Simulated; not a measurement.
# MgO (Periclase, Fm-3m): modes against uniaxial strain along [001]

Aim: how do the optical modes of MgO (Periclase, Fm-3m) shift and split under this strain?

Calculated with an electronic-structure code; DFT PBEsol, scalar-relativistic, plane waves, PAW; PAW set soft_1.

The database entry behind the starting cell differs from later determinations by our own check (about 0.1 % long), so it need not match the best structure at ambient conditions.

## 1. The starting structure

The structure is cubic, space group Fm-3m (No. 225). Conventional cell: a = 4.217 Å, b = 4.217 Å, c = 4.217 Å, α = 90.00°, β = 90.00°, γ = 90.00°. O has 6 Mg at 2.11 Å nearest. Nearest to Mg lie 6 O at 2.11 Å. Farther neighbours and most contacts between anions are not listed.

## 2. Bringing the structure to rest

Harmonic phonons are second derivatives at a point where the forces vanish, and they are wanted at zero stress, so atoms and cell are relaxed first.

input.yaml reads:

```yaml
crystal:
  lattice:
    - [0.0, 2.1085, 2.1085]
    - [2.1085, 0.0, 2.1085]
    - [2.1085, 2.1085, 0.0]
  atoms:
    - { symbol: O, position: [0.5, 0.5, 0.5] }
    - { symbol: Mg, position: [0.0, 0.0, 0.0] }
kpoints:
  mp_grid: { grid: [10, 10, 10] }
hamiltonian:
  xc: pbesol
  pseudopotentials: { kind: paw, paw: { folder: soft_1 }, xc_functional: pbe }
scf:
  occupations: { method: gaussian, width: 0.02 }
output:
  forces: true
  stress: true
  eigenvalues: true
  write_density: true
  write_potential: true
  elf: true
  volumetric_format: npy
relax:
  adjacent_minimum: "off"
  f_tol: 0.005
  max_steps: 80
  cell: { stress_tol: 0.05 }
```

Started as:

```bash
dft run input.yaml --threads 4 --pin off --max-ram 10240MiB --backend cpu --events-out ev --progress --plain --runs-dir out
```

Numbers of over 12 decimals in the logs are rounded to 6 here.

What it wrote:

```text
Engine: dft, x86_64-unknown-linux-gnu
Pseudopotentials: kind: paw
Pseudopotential: O, paw, valence charge 6, recommended cutoff 420 eV (normal), soft_1/O.paw
Pseudopotential: Mg, paw, valence charge 10, recommended cutoff 420 eV (normal), soft_1/Mg.paw
Functional definition: PBEsol
  exchange = pbesol_x
  correlation = pbesol_c
Crystal: 2 atoms, lattice volume = 18.748 Å³
Basis set: ecut = 420 eV, 339 PW (Γ), exchange–correlation on 40×40×40 points (8 copies of the dense FFT grid, shifted against one another)
Bands: 12, of which v1, the nominal top of the filled ones, is band 8 counted from 1 (7 counted from 0)
Symmetry: 48 space group operations
Space group: Fm-3m (ITA 225), of the structure as read, at distance tolerance 2.7e-5 Å
k-points: 47 of 1000
Non-local potential: O, projectors of the file, l = 0: 2, l = 1: 2, l = 2: 1
Non-local potential: Mg, projectors of the file, l = 0: 3, l = 1: 2, l = 2: 1
PAW form: soft (Blöchl's): semilocal exchange-correlation on the pseudo side does not see the compensation charge
PAW frozen core: O, regenerated for the run's functional, and the local potential with it (the file was generated under x = pbe(κ = 0.804, μ = 0.219515), c = pbe(β = 0.066725))
PAW frozen core: Mg, regenerated for the run's functional, and the local potential with it (the file was generated under x = pbe(κ = 0.804, μ = 0.219515), c = pbe(β = 0.066725))
PAW one-centre angular grid: O, 110 points (default); XC on 64 Gauss nodes
PAW one-centre angular grid: Mg, 110 points (default); XC on 64 Gauss nodes
Initial density: superposition of atomic densities (chi_scale 0.1, normalization cell, long waves kept (reshape's long-wave potential 0.00 eV rms))
Initial wavefunctions: pseudopotential atomic-orbital guess
Functional: x = pbesol(κ = 0.804, μ = 0.123457), c = pbesol(β = 0.046)
SCF iter   1: F=—  HF=-2475.877999 eV  |F-HF|=—  |Δ(HF+E_count)|=         —  Δρ=7.13e-2  dr2=4.75e-1  ethr=3.10e-3  ⟨swp⟩=6.0  Hψ=3431  notcnv=0
preconditioner: auto → none  [insulator: Δε(μ)=4.249 eV  Ē_g=18.141 eV  σ=0.020 eV  W_gap=1.00  n_scr=8 (ndim 8)  ℏωp=24.3 eV  f_vac=0.000  D(μ)=0.00/eV (n_scr^D=0)  ε∞_Penn≈2.8]
SCF iter   2: F=—  HF=-2475.836635 eV  |F-HF|=—  |Δ(HF+E_count)|=   4.14e-2  Δρ=2.70e-2  dr2=7.78e-2  ethr=2.97e-3  ⟨swp⟩=2.7  Hψ=1238  notcnv=0
SCF iter   3: F=—  HF=-2475.871802 eV  |F-HF|=—  |Δ(HF+E_count)|=   3.52e-2  Δρ=5.01e-3  dr2=3.49e-3  ethr=4.86e-4  ⟨swp⟩=2.6  Hψ=1011  notcnv=0
SCF iter   4: F=—  HF=-2475.874229 eV  |F-HF|=—  |Δ(HF+E_count)|=   2.43e-3  Δρ=4.04e-4  dr2=1.94e-5  ethr=2.18e-5  ⟨swp⟩=2.2  Hψ=1068  notcnv=0
SCF iter   5: F=—  HF=-2475.874204 eV  |F-HF|=—  |Δ(HF+E_count)|=   2.52e-5  Δρ=9.90e-5  dr2=1.16e-6  ethr=1.21e-7  ⟨swp⟩=2.1  Hψ=936  notcnv=0
SCF iter   6: F=-2475.874204 eV  HF=-2475.874204 eV  |F-HF|=2.09e-9  |Δ(HF+E_count)|=   3.25e-7  Δρ=7.16e-6  dr2=2.28e-9  ethr=6.25e-10  ⟨swp⟩=9.6  Hψ=4101  notcnv=0
SCF 1 converged in 6 iterations: F = -2475.874204 eV  dr2 = 2.28e-9
  greatest PAW one-centre occupation: 1.000 electrons in one spin orbital (limit 2), on the Mg atom at site 1 (counted from 0), in its partial waves of l = 0
relax step   1: F+E_penalty+E_count = -2475.87420394 eV  Δ(F+E_penalty+E_count) = +0.000e0 eV  max|allowed force component| = 1.232e-29 eV/Å  Δτ_max = 0.0000 Å  P = -0.234 GPa  Ω = 18.748 Å³  (6 SCF iters, dr2 threshold 1.00e-7 eV, accepted)
Crystal: 2 atoms, lattice volume = 18.736 Å³
Initial density: handed on by an earlier stage of this run
Initial wavefunctions: those handed on with the density
iter 1 solved again at ethr=4.08e-9 eV; its pass at ethr=3.10e-3 eV (dr2=6.52e-7 eV) is discarded
SCF iter   1: F=—  HF=-2475.874266 eV  |F-HF|=—  |Δ(HF+E_count)|=         —  Δρ=6.86e-5  dr2=6.04e-7  ethr=4.08e-9  ⟨swp⟩=2.2  Hψ=3932  notcnv=0
preconditioner: auto → none  [insulator: Δε(μ)=4.613 eV  Ē_g=18.362 eV  σ=0.020 eV  W_gap=1.00  n_scr=8 (ndim 8)  ℏωp=24.3 eV  f_vac=0.000  D(μ)=0.00/eV (n_scr^D=0)  ε∞_Penn≈2.7]
iter 2 did not close the SCF: its close was put off for the readings that it lacked (scf_convergence_deferred on its scf_iter line)
SCF iter   2: F=-2475.874246 eV  HF=-2475.874246 eV  |F-HF|=2.07e-8  |Δ(HF+E_count)|=   1.93e-5  Δρ=2.33e-5  dr2=6.73e-8  ethr=3.78e-9  ⟨swp⟩=2.5  Hψ=799  notcnv=0
iter 3 did not close the SCF: its close was put off for the readings that it lacked (scf_convergence_deferred on its scf_iter line)
SCF iter   3: F=-2475.874246 eV  HF=-2475.874246 eV  |F-HF|=6.14e-10  |Δ(HF+E_count)|=   1.37e-9  Δρ=4.00e-6  dr2=1.64e-9  ethr=4.21e-10  ⟨swp⟩=2.1  Hψ=714  notcnv=0
iter 4 did not close the SCF: its close was put off for the readings that it lacked (scf_convergence_deferred on its scf_iter line)
SCF iter   4: F=-2475.874246 eV  HF=-2475.874246 eV  |F-HF|=6.82e-12  |Δ(HF+E_count)|=  8.29e-10  Δρ=3.47e-7  dr2=2.13e-11  ethr=1.03e-11  ⟨swp⟩=2.3  Hψ=748  notcnv=0
iter 5 did not close the SCF: its close was put off for the readings that it lacked (scf_convergence_deferred on its scf_iter line)
SCF iter   5: F=-2475.874246 eV  HF=-2475.874246 eV  |F-HF|=1.36e-12  |Δ(HF+E_count)|=  1.82e-12  Δρ=1.04e-7  dr2=6.24e-13  ethr=1.00e-12  ⟨swp⟩=1.0  Hψ=564  notcnv=0
SCF iter   6: F=-2475.874246 eV  HF=-2475.874246 eV  |F-HF|=0.00e0  |Δ(HF+E_count)|=  9.09e-13  Δρ=6.66e-9  dr2=3.26e-15  ethr=1.00e-12  ⟨swp⟩=3.6  Hψ=2133  notcnv=0
SCF 2 converged in 6 iterations: F = -2475.874246 eV  dr2 = 3.26e-15
relax step   2: F+E_penalty+E_count = -2475.87424650 eV  Δ(F+E_penalty+E_count) = -4.256e-5 eV  max|allowed force component| = 3.813e-30 eV/Å  Δτ_max = 0.0000 Å  P = -0.133 GPa  Ω = 18.736 Å³  energy of the carried Pulay correction = +2.916e-5 eV  (6 SCF iters, dr2 threshold 1.37e-7 eV, accepted)
Crystal: 2 atoms, lattice volume = 18.721 Å³
iter 1 solved again at ethr=6.92e-9 eV; its pass at ethr=3.10e-3 eV (dr2=1.11e-6 eV) is discarded
SCF iter   1: F=—  HF=-2475.874311 eV  |F-HF|=—  |Δ(HF+E_count)|=         —  Δρ=8.79e-5  dr2=1.05e-6  ethr=6.92e-9  ⟨swp⟩=2.2  Hψ=3933  notcnv=0
preconditioner: auto → none  [insulator: Δε(μ)=4.621 eV  Ē_g=18.371 eV  σ=0.020 eV  W_gap=1.00  n_scr=8 (ndim 8)  ℏωp=24.3 eV  f_vac=0.000  D(μ)=0.00/eV (n_scr^D=0)  ε∞_Penn≈2.7]
SCF iter   2: F=—  HF=-2475.874291 eV  |F-HF|=—  |Δ(HF+E_count)|=   1.95e-5  Δρ=2.94e-5  dr2=1.19e-7  ethr=6.53e-9  ⟨swp⟩=2.7  Hψ=850  notcnv=0
iter 3 did not close the SCF: its close was put off for the readings that it lacked (scf_convergence_deferred on its scf_iter line)
SCF iter   3: F=-2475.874291 eV  HF=-2475.874291 eV  |F-HF|=9.40e-10  |Δ(HF+E_count)|=  6.36e-10  Δρ=5.41e-6  dr2=3.07e-9  ethr=7.43e-10  ⟨swp⟩=2.1  Hψ=704  notcnv=0
iter 4 did not close the SCF: its close was put off for the readings that it lacked (scf_convergence_deferred on its scf_iter line)
SCF iter   4: F=-2475.874291 eV  HF=-2475.874291 eV  |F-HF|=2.73e-12  |Δ(HF+E_count)|=   1.41e-9  Δρ=3.91e-7  dr2=2.02e-11  ethr=1.92e-11  ⟨swp⟩=2.3  Hψ=720  notcnv=0
iter 5 did not close the SCF: its close was put off for the readings that it lacked (scf_convergence_deferred on its scf_iter line)
SCF iter   5: F=-2475.874291 eV  HF=-2475.874291 eV  |F-HF|=4.55e-13  |Δ(HF+E_count)|=  4.09e-12  Δρ=3.79e-8  dr2=1.33e-13  ethr=1.00e-12  ⟨swp⟩=1.1  Hψ=568  notcnv=0
SCF iter   6: F=-2475.874291 eV  HF=-2475.874291 eV  |F-HF|=4.55e-13  |Δ(HF+E_count)|=  4.55e-13  Δρ=1.31e-8  dr2=1.42e-14  ethr=1.00e-12  ⟨swp⟩=3.5  Hψ=2109  notcnv=0
SCF 3 converged in 6 iterations: F = -2475.874291 eV  dr2 = 1.42e-14
relax step   3: F+E_penalty+E_count = -2475.87429139 eV  Δ(F+E_penalty+E_count) = -4.489e-5 eV  max|allowed force component| = 6.492e-30 eV/Å  Δτ_max = 0.0000 Å  P = +0.000 GPa  Ω = 18.721 Å³  energy of the carried Pulay correction = +6.765e-5 eV  (6 SCF iters, accepted)
Initial wavefunctions: pseudopotential atomic-orbital guess (no wavefunctions were taken with the density)
iter 1 solved again at ethr=1.16e-7 eV; its pass at ethr=3.10e-3 eV (dr2=1.86e-5 eV) is discarded
SCF iter   1: F=—  HF=-2475.874221 eV  |F-HF|=—  |Δ(HF+E_count)|=         —  Δρ=1.36e-5  dr2=4.84e-9  ethr=1.16e-7  ⟨swp⟩=3.4  Hψ=5121  notcnv=0
eigensolver tolerance schedule: the retry pair's looser diagonalisation over-reported the residual by 3833.60 of it (diagonalisation noise at 0.17 of the residual, at the tolerance the schedule requests for it); recorded, not acted on — ethr = c·dr2/N_el stays at c = 1.0e-1
preconditioner: auto → none  [insulator: Δε(μ)=4.620 eV  Ē_g=18.371 eV  σ=0.020 eV  W_gap=1.00  n_scr=8 (ndim 8)  ℏωp=24.3 eV  f_vac=0.000  D(μ)=0.00/eV (n_scr^D=0)  ε∞_Penn≈2.7]
SCF iter   2: F=—  HF=-2475.874201 eV  |F-HF|=—  |Δ(HF+E_count)|=   1.98e-5  Δρ=6.46e-6  dr2=9.36e-10  ethr=3.02e-11  ⟨swp⟩=2.8  Hψ=1078  notcnv=0
SCF iter   3: F=—  HF=-2475.874201 eV  |F-HF|=—  |Δ(HF+E_count)|=   1.68e-9  Δρ=9.83e-7  dr2=2.42e-11  ethr=5.85e-12  ⟨swp⟩=2.0  Hψ=752  notcnv=0
iter 4 did not close the SCF: its close was put off for the readings that it lacked (scf_convergence_deferred on its scf_iter line)
SCF iter   4: F=-2475.874201 eV  HF=-2475.874201 eV  |F-HF|=2.27e-12  |Δ(HF+E_count)|=  4.23e-11  Δρ=1.27e-7  dr2=4.47e-13  ethr=1.00e-12  ⟨swp⟩=1.6  Hψ=642  notcnv=0
iter 5 did not close the SCF: its close was put off for the readings that it lacked (scf_convergence_deferred on its scf_iter line)
SCF iter   5: F=-2475.874201 eV  HF=-2475.874201 eV  |F-HF|=0.00e0  |Δ(HF+E_count)|=  1.36e-12  Δρ=4.64e-8  dr2=6.64e-14  ethr=1.00e-12  ⟨swp⟩=1.0  Hψ=564  notcnv=0
iter 6 did not close the SCF: its close was put off for the readings that it lacked (scf_convergence_deferred on its scf_iter line)
SCF iter   6: F=-2475.874201 eV  HF=-2475.874201 eV  |F-HF|=0.00e0  |Δ(HF+E_count)|=    0.00e0  Δρ=5.05e-9  dr2=1.54e-15  ethr=1.00e-12  ⟨swp⟩=1.0  Hψ=564  notcnv=0
iter 7 did not close the SCF: its close was put off for the readings that it lacked (scf_convergence_deferred on its scf_iter line)
SCF iter   7: F=-2475.874201 eV  HF=-2475.874201 eV  |F-HF|=0.00e0  |Δ(HF+E_count)|=  9.09e-13  Δρ=2.59e-10  dr2=4.73e-18  ethr=1.00e-12  ⟨swp⟩=1.0  Hψ=564  notcnv=0
SCF iter   8: F=-2475.874201 eV  HF=-2475.874201 eV  |F-HF|=0.00e0  |Δ(HF+E_count)|=    0.00e0  Δρ=3.34e-10  dr2=7.02e-18  ethr=1.00e-12  ⟨swp⟩=2.0  Hψ=1560  notcnv=0
SCF 4 converged in 8 iterations: F = -2475.874201 eV  dr2 = 7.02e-18
relax step   4: F+E_penalty+E_count = -2475.87420073 eV  Δ(F+E_penalty+E_count) = +9.065e-5 eV  max|allowed force component| = 6.451e-30 eV/Å  Δτ_max = 0.0000 Å  P = -0.008 GPa  Ω = 18.721 Å³  stress off target by 8.06e-3 GPa  SCF on the basis re-selected at this cell (its energy is not comparable with the rows above)  (8 SCF iters)
basis re-selected at this cell: Δ(F+E_penalty+E_count) = +9.065e-5 eV, ΔP = -0.008 GPa vs the last step (what re-selecting the basis moved, of the pressure what is left beyond the Pulay correction that the steps carried, after the strain that the cell walked since its last selection, with what the two solves' SCF thresholds leave and, on support functions, any second-order correction that the steps lacked; it is no m [...]
SCF converged after 8 iterations
Free energy (F): -2475.874201 eV
Harris-Foulkes:  -2475.874201 eV  (|F-HF|=0.00e0)
Internal energy: -2475.874201 eV  (E = F + TS)
E sigma→0 (E₀):  -2475.874201 eV
Fermi energy:    10.218994 eV
--- Per-component energies (eV) ---
  E_band       = -293.710498
  E_kinetic    = 242.684174
  E_local      = -1692.758962  (includes V_loc(G=0)·N_el)
  E_nonlocal   = 247.638913
  E_hartree    = 560.583728
  E_xc         = -99.357432
  E_vxc        = -127.982448  (∫ρ·V_xc dr)
  E_paw        = -446.281283  (= ΣΔE_a)
  E_vpaw       = -84.460363  (= ΣTr[D̂ρ^β])
  E_aug_tail   = 0.000732  (compensation charges beyond the density's cutoff)
  E_ewald      = -1288.478221
  E_core_change = 0.094150  (= ΣΔE_core)
  E_smearing   = -0.000000  (= −TS)
  E_closure    = -0.000000  (closes the sum)
  Σ components = -2475.874201   (vs F -2475.874201, Δ=0.00e0)
--- Forces (eV/Å), atoms counted from 1 ---
  atom   1  O      0.00000000    -0.00000000    -0.00000000
  atom   2  Mg    -0.00000000     0.00000000     0.00000000
  max |Σ_I F_I| component: 1.23e-29 eV/Å
--- Stress (GPa, compression-positive) ---
       -0.008064      -0.000000      -0.000000
       -0.000000      -0.008064      -0.000000
       -0.000000      -0.000000      -0.008064
  P = ⅓ Tr σ = -0.0081 GPa (-0.081 kbar)
--- Band table (eV; the first three rows and the last of 47) ---
  k-point 0: bands = [... 4 lower, -9.2709, 7.9088, 7.9088, 7.9088, 12.5291, 23.5484, 23.5484, 23.5484]
  k-point 1: bands = [... 4 lower, -9.1599, 7.2477, 7.8411, 7.8411, 13.1625, 22.2774, 23.7860, 23.7860]
  k-point 2: bands = [... 4 lower, -8.8550, 5.9154, 7.6697, 7.6697, 14.3548, 20.7658, 24.2699, 24.2699]
  k-point 46: bands = [... 4 lower, -7.6442, 4.5521, 5.3632, 6.1644, 18.7521, 19.6342, 19.9395, 23.6952]
--- Relaxed structure (3 steps of the walk, 3 accepted, 1 SCFs on fresh bases) ---
  F+E_penalty+E_count = -2475.87420073 eV   max|allowed force component| = 6.451e-30 eV/Å   (the final SCF, on the basis selected at the relaxed cell)
  cell:  # Å, volume = 18.7207 Å³
    - [0, 2.107483, 2.107483]
    - [2.107483, 0, 2.107483]
    - [2.107483, 2.107483, 0]
  atoms:
    - { symbol: O, position: [0.5, 0.5, 0.5] }
    - { symbol: Mg, position: [0, 0, 0] }
```

It took 14 s on 4 threads of Intel Xeon at 2.50GHz (Skylake/Cascade Lake), shared host; peak memory 0.3 GiB; 11 s of CPU time.

Little changed from the start: no atom moved by 0.005 Å and no cell edge by 0.1 %.

This step gave:

```
pressure          : -0.008064 GPa
gap on the k-mesh : 4.620 eV
volume per atom   : 9.360 Å³
```

Valence density in the ac plane of the conventional cell at fractional y = 0.000, with atoms of O and Mg within 0.2 Å of it. It is the smooth field of the valence electrons, not physical close to the nuclei.

Ten steps, logarithmic in the rise over the least value, from '_' (0 e/Å³) to '@' (26 e/Å³), each cell a mean:
```
@@##::__::==**##++--....++%%
++--____..--==++==::____..++
..________..::::::..______..
....__________..__________..
==--..______::--..____..::--
**++--..__--##%%**..__::==++
##**==....++@@@@%%--..::++##
##++--....++%%@@##::__::==**
++==::____..++++--____..--==
::::..______....________..::
..__________......__________
--..____..::--==--..______::
%%**..__::==++**++--..__--##
@@%%--..::++####**==....++@@
```
Columns run along a (4.2 Å), rows up along c (4.2 Å), edges of the conventional cell, whose origin can differ from the input's. Atoms in or near the plane, at fractional coordinates: O at (0.50, 0.00), O at (0.00, 0.50), Mg at (0.00, 0.00), Mg at (0.50, 0.50).

Electrostatic potential energy in the ac plane of the conventional cell at fractional y = 0.000, with atoms of O and Mg within 0.2 Å of it. With pseudopotentials it is smooth inside the atoms' cores, unlike the true potential.

Values in eV, 14 rows by 14 columns, each cell a mean:
```
-75 -54 -14   5   7 -13 -29 -33 -24  -1   8   0 -32 -68
-39 -22  -1   8  10   3 -13 -17  -6   8  10   5  -9 -32
 -2   2   7  10  11  10   7   6   9  11  11   9   5   0
  8   9  10  11  10   8   5   5   7   9  10  11  10   8
 -5   4  10  10   7  -1 -14 -19  -8   4   9  11   8  -1
-27 -18   4   9   2 -22 -54 -63 -40  -8   7   9  -6 -24
-40 -27  -5   8  -2 -39 -75 -76 -63 -19   5   6 -17 -33
-33 -24  -1   8   0 -32 -68 -75 -54 -14   5   7 -13 -29
-17  -6   8  10   5  -9 -32 -39 -22  -1   8  10   3 -13
  6   9  11  11   9   5   0  -2   2   7  10  11  10   7
  5   7   9  10  11  10   8   8   9  10  11  10   8   5
-19  -8   4   9  11   8  -1  -5   4  10  10   7  -1 -14
-63 -40  -8   7   9  -6 -24 -27 -18   4   9   2 -22 -54
-76 -63 -19   5   6 -17 -33 -40 -27  -5   8  -2 -39 -75
```
Columns run along a (4.2 Å; values clipped at the 3rd and 97th percentile), rows up along c (4.2 Å), edges of the conventional cell, whose origin can differ from the input's. Atoms in or near the plane, at fractional coordinates: O at (0.50, 0.00), O at (0.00, 0.50), Mg at (0.00, 0.00), Mg at (0.50, 0.50).

ELF in the ac plane of the conventional cell at fractional y = 0.000, with atoms of O and Mg within 0.2 Å of it. It is the smooth field of the valence electrons, not physical close to the nuclei.

Values, 14 rows by 14 columns, each cell a mean:
```
0.22 0.30 0.15 0.24 0.68 0.79 0.65 0.56 0.75 0.79 0.49 0.12 0.24 0.26
0.27 0.20 0.07 0.20 0.57 0.77 0.79 0.79 0.80 0.71 0.39 0.09 0.12 0.24
0.13 0.11 0.08 0.13 0.33 0.57 0.68 0.70 0.65 0.46 0.21 0.08 0.09 0.12
0.51 0.47 0.32 0.16 0.13 0.20 0.24 0.25 0.22 0.15 0.11 0.21 0.39 0.49
0.79 0.76 0.62 0.32 0.08 0.07 0.15 0.18 0.12 0.06 0.15 0.46 0.71 0.79
0.69 0.78 0.76 0.47 0.11 0.20 0.30 0.28 0.27 0.12 0.22 0.65 0.80 0.75
0.41 0.69 0.79 0.51 0.13 0.27 0.22 0.14 0.28 0.18 0.25 0.70 0.79 0.56
0.56 0.75 0.79 0.49 0.12 0.24 0.26 0.22 0.30 0.15 0.24 0.68 0.79 0.65
0.79 0.80 0.71 0.39 0.09 0.12 0.24 0.27 0.20 0.07 0.20 0.57 0.77 0.79
0.70 0.65 0.46 0.21 0.08 0.09 0.12 0.13 0.11 0.08 0.13 0.33 0.57 0.68
0.25 0.22 0.15 0.11 0.21 0.39 0.49 0.51 0.47 0.32 0.16 0.13 0.20 0.24
0.18 0.12 0.06 0.15 0.46 0.71 0.79 0.79 0.76 0.62 0.32 0.08 0.07 0.15
0.28 0.27 0.12 0.22 0.65 0.80 0.75 0.69 0.78 0.76 0.47 0.11 0.20 0.30
0.14 0.28 0.18 0.25 0.70 0.79 0.56 0.41 0.69 0.79 0.51 0.13 0.27 0.22
```
Columns run along a (4.2 Å), rows up along c (4.2 Å), edges of the conventional cell, whose origin can differ from the input's. Atoms in or near the plane, at fractional coordinates: O at (0.50, 0.00), O at (0.00, 0.50), Mg at (0.00, 0.00), Mg at (0.50, 0.50).

In this step the volume went from 9.37 to 9.36 Å³/atom.

## 3. Tight relaxation

Phonons need small forces and stress, so the relaxation is finished with tight tolerances on 12×12×12 k points.

input.yaml reads:

```yaml
crystal:
  lattice:
    - [0.0, 2.1074832141, 2.1074832141]
    - [2.1074832141, 0.0, 2.1074832141]
    - [2.1074832141, 2.1074832141, 0.0]
  atoms:
    - { symbol: O, position: [0.5, 0.5, 0.5] }
    - { symbol: Mg, position: [0.0, 0.0, 0.0] }
kpoints:
  mp_grid: { grid: [12, 12, 12] }
hamiltonian:
  xc: pbesol
  pseudopotentials: { kind: paw, paw: { folder: soft_1 }, xc_functional: pbe }
scf:
  occupations: { method: fixed }
output:
  forces: true
  stress: true
  eigenvalues: true
relax:
  adjacent_minimum: "off"
  f_tol: 0.001
  max_steps: 60
  cell: { stress_tol: 0.01 }
```

What it wrote:

```text
[...]
Crystal: 2 atoms, lattice volume = 18.721 Å³
Basis set: ecut = 420 eV, 339 PW (Γ), exchange–correlation on 40×40×40 points (8 copies of the dense FFT grid, shifted against one another)
Bands: 12, of which v1, the nominal top of the filled ones, is band 8 counted from 1 (7 counted from 0)
Symmetry: 48 space group operations
[...]
k-points: 72 of 1728
[...]
k-point 71: bands = [... 4 lower, -7.6378, 4.9361, 4.9361, 6.1251, 19.3973, 19.3973, 19.9585, 23.2874]
--- Relaxed structure (1 steps of the walk, 1 accepted, 1 SCFs on fresh bases) ---
[...]
cell:  # Å, volume = 18.7207 Å³
    - [0.0, 2.1074832141, 2.1074832141]
    - [2.1074832141, 0.0, 2.1074832141]
    - [2.1074832141, 2.1074832141, 0.0]
  atoms:
    - { symbol: O, position: [0.5, 0.5, 0.5] }
    - { symbol: Mg, position: [0.0, 0.0, 0.0] }
[key lines of the parts left out:]
SCF converged after 6 iterations
Free energy (F): -2475.874240 eV
Fermi energy:    7.908775 eV
P = ⅓ Tr σ = -0.0054 GPa (-0.054 kbar)
```

Elapsed: 9 s, on 4 threads; peak memory 0.3 GiB.

Little changed from the start: no atom moved by 0.005 Å and no cell edge by 0.1 %.

This step gave:

| Property | Result |
| --- | --- |
| pressure | -0.005361 GPa |

The forces vanish by symmetry and the pressure is -0.005 GPa, within the tolerances set. The cell now holds 9.36 Å³/atom.

[end of part 1 of 3]

[Logs are printed without paths, hosts, clocks, repeated set-up lines and the standing remarks that a program may print on its own settings, such as how far it seeks lower states.]

[Hosts, paths, dates, database ids (printed as entryN), source tags and the programs' standing remarks are cut or masked in the printed files.]
